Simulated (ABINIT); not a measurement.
**BeTe: optical spectrum from first principles**

Aim: the dielectric function of BeTe, and the optical constants that follow from it. The cell comes from an older database entry, whose edges can differ from later determinations, mostly by under a per cent.

Program: ABINIT 10.8.3. Level of theory: DFT, PBE, plane waves with norm-conserving potentials (PseudoDojo 0.4.1), scalar-relativistic, independent-particle linear optical response without local fields. Results are calculated unless marked as measured.

The database entry behind the starting cell differs from later determinations by our own check (an axis about 1.5 % short against later determinations), so it need not match the best structure at ambient conditions.

## (1) Set-up

Symmetry: F-43m, No. 216, cubic system. The conventional cell has a = 5.540 Å, b = 5.540 Å, c = 5.540 Å, α = 90.00°, β = 90.00°, γ = 90.00°. Te has 4 Be at 2.40 Å nearest. Nearest to Be lie 4 Te at 2.40 Å. Farther neighbours and most contacts between anions are not listed.

## (2) Ground state, bands and velocity matrix elements

First the ground state: is it a metal or has it a gap?

This step: DFT, PBE, plane waves with norm-conserving potentials (PseudoDojo 0.4.1), scalar-relativistic, ground state, bands at fixed density and velocity matrix elements (ABINIT 10.8.3).

File run.abi:

```
# ground state, bands on a dense mesh, and the derivatives d/dk of the wave functions
ndtset 3

ngkpt1 7 7 7
shiftk1 0.0 0.0 0.0
tolvrs1 1.0d-12
nband1 14
prtden1 1

iscf2 -2
getden2 1
ngkpt2 10 10 10
shiftk2 0.0 0.0 0.0
kptopt2 1
nband2 28
nbdbuf2 4
tolwfr2 1.0d-14

optdriver3 8
wfk_task3 "wfk_ddk"
prtevk3 1
getwfk3 2
getden3 1
iscf3 -2
ngkpt3 10 10 10
shiftk3 0.0 0.0 0.0
kptopt3 1
nband3 28

nshiftk 1
occopt 3
tsmear 0.001837
ecut 45.0
nstep 80
iomode 3
chksymbreak 0
chkprim 0
chksymtnons 0
acell 3*1.0 Angstrom
rprim
  0.000000000000 2.770000000000 2.770000000000
  2.770000000000 0.000000000000 2.770000000000
  2.770000000000 2.770000000000 0.000000000000
natom 2
ntypat 2
znucl 52 4
typat 1 2
xred
  0.750000000000 0.750000000000 0.750000000000
  0.000000000000 0.000000000000 0.000000000000
pseudos "Te.upf, Be.upf"
```

Launch:

```
> mpirun -n 4 abinit run.abi
```

Numbers of over 12 decimals in the logs are rounded to 6 here.

The log of the run:

```text
DATASET    1 : space group F-4 3 m (#216); Bravais cF (face-center cubic)
 DATASET    2 : space group F-4 3 m (#216); Bravais cF (face-center cubic)
 DATASET    3 : space group F-4 3 m (#216); Bravais cF (face-center cubic)
            ngfft          48      48      48
                         0.06997    0.06997    0.06997    0.03499    0.01749    0.06997
                         0.06997    0.03499    0.01749    0.03499    0.06997    0.13994
                         0.00600    0.02400    0.02400    0.02400    0.02400    0.02400
                         0.02400    0.02400    0.01200    0.00600    0.02400    0.02400
                         0.02400    0.02400    0.02400    0.01200    0.00600    0.02400
                         0.02400    0.02400    0.01200    0.00600    0.02400    0.01200
                         0.00300    0.02400    0.04800    0.04800    0.02400    0.02400
                         0.04800    0.04800    0.04800    0.02400    0.02400    0.04800
                         0.02400    0.01200    0.02400    0.02400    0.01200
                         0.00600    0.02400    0.02400    0.02400    0.02400    0.02400
                         0.02400    0.02400    0.01200    0.00600    0.02400    0.02400
                         0.02400    0.02400    0.02400    0.01200    0.00600    0.02400
                         0.02400    0.02400    0.01200    0.00600    0.02400    0.01200
                         0.00300    0.02400    0.04800    0.04800    0.02400    0.02400
                         0.04800    0.04800    0.04800    0.02400    0.02400    0.04800
                         0.02400    0.01200    0.02400    0.02400    0.01200
== DATASET  1 ==================================================================
 Real(R)+Recip(G) space primitive vectors, cartesian coordinates (Bohr,Bohr^-1):
 R(1)=  0.0000000  5.2345414  5.2345414  G(1)= -0.0955194  0.0955194  0.0955194
 R(2)=  5.2345414  0.0000000  5.2345414  G(2)=  0.0955194 -0.0955194  0.0955194
 R(3)=  5.2345414  5.2345414  0.0000000  G(3)=  0.0955194  0.0955194 -0.0955194
 Unit cell volume ucvol=  2.8685730E+02 bohr^3
 Angles (23,13,12)=  6.00000000E+01  6.00000000E+01  6.00000000E+01 degrees
 getcut: wavevector=  0.0000  0.0000  0.0000  ngfft=  48  48  48
     iter   Etot(hartree)      deltaE(h)  residm     vres2
 ETOT  1  -118.73382519638    -1.187E+02 6.552E-01 4.890E+01
 ETOT  2  -118.83852480934    -1.047E-01 6.190E-03 2.805E+00
 ETOT  3  -118.83873046496    -2.057E-04 5.186E-04 9.951E-02
 ETOT  4  -118.83873561717    -5.152E-06 1.184E-04 2.773E-03
 ETOT  5  -118.83873573435    -1.172E-07 9.230E-06 2.247E-04
 ETOT  6  -118.83873573930    -4.953E-09 2.996E-06 9.477E-06
 ETOT  7  -118.83873573962    -3.175E-10 2.293E-07 5.211E-07
 ETOT  8  -118.83873573965    -3.276E-11 7.716E-08 3.336E-08
 ETOT  9  -118.83873573965    -3.467E-12 5.826E-09 1.210E-09
 ETOT 10  -118.83873573965    -7.958E-13 2.008E-09 1.051E-11
 ETOT 11  -118.83873573965     1.251E-12 1.506E-10 1.228E-13
 At SCF step   11       vres2   =  1.23E-13 < tolvrs=  1.00E-12 =>converged.
 Cartesian components of stress tensor (hartree/bohr^3)
  sigma(1 1)= -1.52385340E-04  sigma(3 2)=  0.00000000E+00
  sigma(2 2)= -1.52385340E-04  sigma(3 1)=  0.00000000E+00
  sigma(3 3)= -1.52385340E-04  sigma(2 1)=  0.00000000E+00
 Mean square residual over all n,k,spin=   96.520E-14; max=  15.056E-11
 Fermi (or HOMO) energy (hartree) =   0.20600   Average Vxc (hartree)=  -0.36108
 Eigenvalues (hartree) for nkpt=  20  k points:
 kpt#   1, nband= 14, wtk=  0.00292, kpt=  0.0000  0.0000  0.0000 (reduced coord)
  -3.51277   -1.16676   -1.16676   -1.16676   -1.16623   -1.16623   -0.29313    0.17118
   0.17118    0.17118    0.30374    0.30374    0.30374    0.32570
   2.00000    2.00000    2.00000    2.00000    2.00000    2.00000    2.00000    2.00000
   2.00000    2.00000    0.00000    0.00000    0.00000    0.00000
kinetic             :  6.56324107660735E+01
hartree             :  2.94797943050522E+01
xc                  : -2.70873257424144E+01
Ewald energy        : -6.44626813141944E+01
psp_core            :  2.77655665168065E+00
local_psp           : -8.68829235933032E+01
non_local_psp       : -3.82945668125390E+01
internal            : -1.18838735739645E+02
'-kT*entropy'       : -7.75259508700144E-12
total_energy        : -1.18838735739652E+02
total_energy_eV     : -3.23376673919575E+03
 Cartesian components of stress tensor (hartree/bohr^3)
  sigma(1 1)= -1.52385340E-04  sigma(3 2)=  0.00000000E+00
  sigma(2 2)= -1.52385340E-04  sigma(3 1)=  0.00000000E+00
  sigma(3 3)= -1.52385340E-04  sigma(2 1)=  0.00000000E+00
-Cartesian components of stress tensor (GPa)         [Pressure=  4.4833E+00 GPa]
== DATASET  2 ==================================================================
 Real(R)+Recip(G) space primitive vectors, cartesian coordinates (Bohr,Bohr^-1):
 R(1)=  0.0000000  5.2345414  5.2345414  G(1)= -0.0955194  0.0955194  0.0955194
 R(2)=  5.2345414  0.0000000  5.2345414  G(2)=  0.0955194 -0.0955194  0.0955194
 R(3)=  5.2345414  5.2345414  0.0000000  G(3)=  0.0955194  0.0955194 -0.0955194
 Unit cell volume ucvol=  2.8685730E+02 bohr^3
 Angles (23,13,12)=  6.00000000E+01  6.00000000E+01  6.00000000E+01 degrees
 getcut: wavevector=  0.0000  0.0000  0.0000  ngfft=  48  48  48
 Mean square residual over all n,k,spin=   49.824E-16; max=  99.963E-16
 Eigenvalues (hartree) for nkpt=  47  k points:
 kpt#   1, nband= 28, wtk=  0.00100, kpt=  0.0000  0.0000  0.0000 (reduced coord)
  -3.51277   -1.16676   -1.16676   -1.16676   -1.16623   -1.16623   -0.29313    0.17118
   0.17118    0.17118    0.30374    0.30374    0.30374    0.32570    0.48620    0.55971
   0.55971    0.59541    0.59541    0.59541    0.73956    1.08101    1.08101    1.08101
   1.14758    1.14758    1.14758    1.22767
== DATASET  3 ==================================================================
            ngfft          48      48      48
[...]
0.00300    0.02400    0.04800    0.04800    0.02400    0.02400
                         0.04800    0.04800    0.04800    0.02400    0.02400    0.04800
                         0.02400    0.01200    0.02400    0.02400    0.01200
                         0.00600    0.02400    0.02400    0.02400    0.02400    0.02400
                         0.02400    0.02400    0.01200    0.00600    0.02400    0.02400
                         0.02400    0.02400    0.02400    0.01200    0.00600    0.02400
                         0.02400    0.02400    0.01200    0.00600    0.02400    0.01200
                         0.00300    0.02400    0.04800    0.04800    0.02400    0.02400
                         0.04800    0.04800    0.04800    0.02400    0.02400    0.04800
                         0.02400    0.01200    0.02400    0.02400    0.01200
[shortened to cell, iterations, levels, energies and stress; the echo of variables, forces, comments, warnings and credits are left out]
```

Wall time 53 s (4 MPI ranks of Intel Xeon at 2.70GHz, shared host); peak memory 0.12 GiB.

Numbers from this step:

| Item | Value |
| --- | --- |
| total energy | -118.8 Ha |
| gap on the k-mesh | 1.865 eV |
| direct gap on the mesh | 3.607 eV |

There is a gap, 1.87 eV on this mesh (points off the mesh can give less), so no carriers' term is needed.

## (3) Optical response

The spectrum is a sum over vertical transitions between filled and empty bands at the fixed density, so many empty bands are needed.

This step: DFT, PBE, plane waves with norm-conserving potentials (PseudoDojo 0.4.1), scalar-relativistic, independent-particle linear optical response without local fields (ABINIT 10.8.3).

File optic.abi:

```
&FILES
 ddkfile_1 = 'runo_DS3_1_EVK.nc',
 ddkfile_2 = 'runo_DS3_2_EVK.nc',
 ddkfile_3 = 'runo_DS3_3_EVK.nc',
 wfkfile = 'runo_DS2_WFK.nc'
/
&PARAMETERS
 broadening = 0.001470,
 domega = 0.0014700,
 maxomega = 0.58799,
 scissor = 0.0,
 tolerance = 0.002,
 nband_sum = 24
/
&COMPUTATIONS
 num_lin_comp = 1,
 lin_comp = 11,
 num_nonlin_comp = 0,
 num_linel_comp = 0,
 num_nonlin2_comp = 0
/
```

Launch:

```
> optic optic.abi
```

The log of the run:

```text

 OPTIC has originally been developed by
 S. Sharma, J. K. Dewhurst and C. Ambrosch-Draxl, Phys. Rev. B 67, 165332 (2003), and
 S. Sharma and C. Ambrosch-Draxl, Physica Scripta T 109 (2004).

 rprimd(bohr)      =   0.00000   5.23454   5.23454
                       5.23454   0.00000   5.23454
                       5.23454   5.23454   0.00000
 natom             =       2
 nkpt,mband        =      47      28
 ecut              =  45.00000 Ha
 newocc: new Fermi energy is       0.205298 , with nelect=     20.000000, Number of bisection calls: 11
 Fermi level: 5.5864  (eV)

 fermie            =   0.20530 Ha   5.58643 eV
 Scissor shift     =   0.00000 Ha
 Tolerance on closeness to singularities     =   0.00200 Ha
 Smearing factor      =   0.00147 Ha
 Will use the antiresonant approximation (meaning that the antiresonant terms are neglected)
 Will not perform the bands decomposition
 linear coeffs to be calculated :
 11
 non-linear coeffs to be calculated :

 electronic part of electro-optic coeffs to be calculated :

 non-linear coeffs (V2) to be calculated :

 linear optic matrix elements will be printed :0
 optic : Call pmat2cart
 No scissor shift to be applied. Returning to main optic routine.
 optic : Call linopt
  linopt            1           1
 calculated the component:           1           1   of dielectric function
  with broadening:         (0.000000,1.46999999999999995E-003)
 and scissors shift:   0.000000
 energy window:   125.003111      eV   4.593780      Ha
 optic : Call nlinopt
 optic : Call linelop
 optic : Call nonlinopt

================================================================================

 Calculation completed.
-
program: optic
version: 10.8.3
start_datetime:
end_datetime:
overall_cpu_time:           0.2
overall_wall_time:           0.2
mpi_procs: 1
omp_threads: 1
...
```

The job ended after 0.94 s (1 thread; peak memory 0.05 GiB).

Numbers from this step:

| Property | Result |
| --- | --- |
| electronic dielectric constant ε∞, mean over x, y and z (by symmetry where fewer were run) | 7.940 |

The Im ε, E ∥ x has structure finer than the step of the table below, so its rows give means over 0.5 eV, whole bins alone (the curve runs from 0.0400 to 15.9 eV). Peaks (eV: height): 4.08: 15.0, 4.44: 18.2, 5.08: 52.6, 5.64: 20.1, 6.04: 33.1.

Sum at mesh points, not converged in k; values under the direct gap are tails of Lorentzian lines. Im ε, E ∥ x against photon energy; means over each step:

```csv
photon energy (eV),"Im ε, E ∥ x"
0.5,0.0101
1.0,0.0215
1.5,0.0363
2.0,0.0578
2.5,0.0949
3.0,0.180
3.5,1.00
4.0,7.96
4.5,12.8
5.0,29.4
5.5,13.6
6.0,18.7
6.5,10.4
7.0,3.97
7.5,3.15
8.0,4.28
8.5,3.24
9.0,2.88
9.5,1.25
10.0,1.58
10.5,1.50
11.0,1.13
11.5,1.13
12.0,0.783
12.5,0.840
13.0,0.576
13.5,0.579
14.0,0.620
14.5,0.509
15.0,0.384
15.5,0.471
```

The reflectivity at normal incidence, E ∥ x has structure finer than the step of the table below, so its rows give means over 0.5 eV, whole bins alone (the curve runs from 0.0400 to 15.9 eV). Peaks (eV: height): 5.20: 78.6, 6.08: 71.8, 6.40: 68.2, 6.92: 80.4, 8.36: 71.9, 9.12: 80.4, 10.76: 72.9.

Sum at mesh points, not converged in k. Table of reflectivity at normal incidence, E ∥ x by photon energy; means over each step:

photon energy (eV), reflectivity at normal incidence, E ∥ x (%) and a bar from the least value:
```
      0.5       22.8 
      1.0       23.3 
      1.5       24.1 #
      2.0       25.3 #
      2.5       27.1 ##
      3.0       29.9 ####
      3.5       35.1 #######
      4.0       41.6 ###########
      4.5       43.7 ############
      5.0       61.8 #######################
      5.5       48.3 ###############
      6.0       58.9 #####################
      6.5       66.3 #########################
      7.0       74.3 ##############################
      7.5       60.2 ######################
      8.0       43.5 ############
      8.5       58.6 #####################
      9.0       64.3 ########################
      9.5       64.8 ########################
     10.0       54.8 ###################
     10.5       52.9 ##################
     11.0       51.3 #################
     11.5       52.2 #################
     12.0       56.8 ####################
     12.5       49.5 ################
     13.0       54.8 ###################
     13.5       42.2 ###########
     14.0       47.6 ##############
     14.5       44.0 ############
     15.0       46.1 ##############
     15.5       34.6 #######
```

The loss function −Im 1/ε at q → 0, E ∥ x has structure finer than the step of the table below, so its rows give means over 0.5 eV, whole bins alone (the curve runs from 0.0400 to 15.9 eV). Peaks (eV: height): 13.52: 1.59, 14.36: 1.35, 14.68: 1.43, 15.12: 2.14, 15.36: 2.35, 15.60: 1.69, 15.84: 2.20.

Sum at mesh points, not converged in k; values under the direct gap are tails of Lorentzian lines. Loss function −Im 1/ε at q → 0, E ∥ x against energy loss; means over each step:

```csv
energy loss (eV),"loss function −Im 1/ε at q → 0, E ∥ x"
0.5,1.6e-4
1.0,3.2e-4
1.5,4.9e-4
2.0,6.9e-4
2.5,9.3e-4
3.0,0.00129
3.5,0.00384
4.0,0.0192
4.5,0.0285
5.0,0.0224
5.5,0.0712
6.0,0.0470
6.5,0.0529
7.0,0.0572
7.5,0.129
8.0,0.198
8.5,0.141
9.0,0.111
9.5,0.180
10.0,0.241
10.5,0.283
11.0,0.365
11.5,0.352
12.0,0.386
12.5,0.497
13.0,0.554
13.5,0.993
14.0,0.767
14.5,1.07
15.0,1.41
15.5,1.67
```

Optical constants at common wavelengths, from n + ik = √ε:

```csv
wavelength (nm),n,k,R (%),1/α
1064,2.88,0.004,23.5,19 µm
800,2.93,0.006,24.1,9.9 µm
633,3.01,0.009,25.1,5.5 µm
532,3.11,0.013,26.4,3.4 µm
365,3.76,0.053,33.6,553 nm
308,4.89,1.021,45.3,24 nm
193,1.49,3.255,64.4,4.7 nm
```

Below the direct gap, k and the depth come from the tails of the Lorentzian lines, not from transitions.

Rows near the edge hang on the gap, which this functional as a rule makes too small, and phonon-assisted absorption is left out.

## (4) Summary of results

| Property | Result |
| --- | --- |
| electronic dielectric constant ε∞, mean over x, y and z (by symmetry where fewer were run) (independent particles) | 7.94 |

What this shows: At this level (PBE, independent particles) BeTe has ε∞ = 7.94 and n = 2.85 at 1550 nm. On the mesh the gap is 1.87 eV and the least direct gap 3.61 eV, so on this mesh the band edges lie at different points. Excitons and phonon-assisted transitions are missing, and so are local fields; PBE gaps are as a rule too small, which pulls the onset down and ε∞ up. Spin-orbit coupling is left out although heavy atoms are present. The sum runs over mesh points 0.20 Å⁻¹ apart with no interpolation, so peaks are partly noise of the mesh and static values carry its error.

[Logs are printed without paths, hosts, clocks, repeated set-up lines and the standing remarks that a program may print on its own settings, such as how far it seeks lower states.]

[Hosts, paths, dates, database ids (printed as entryN), source tags and the programs' standing remarks are cut or masked in the printed files.]
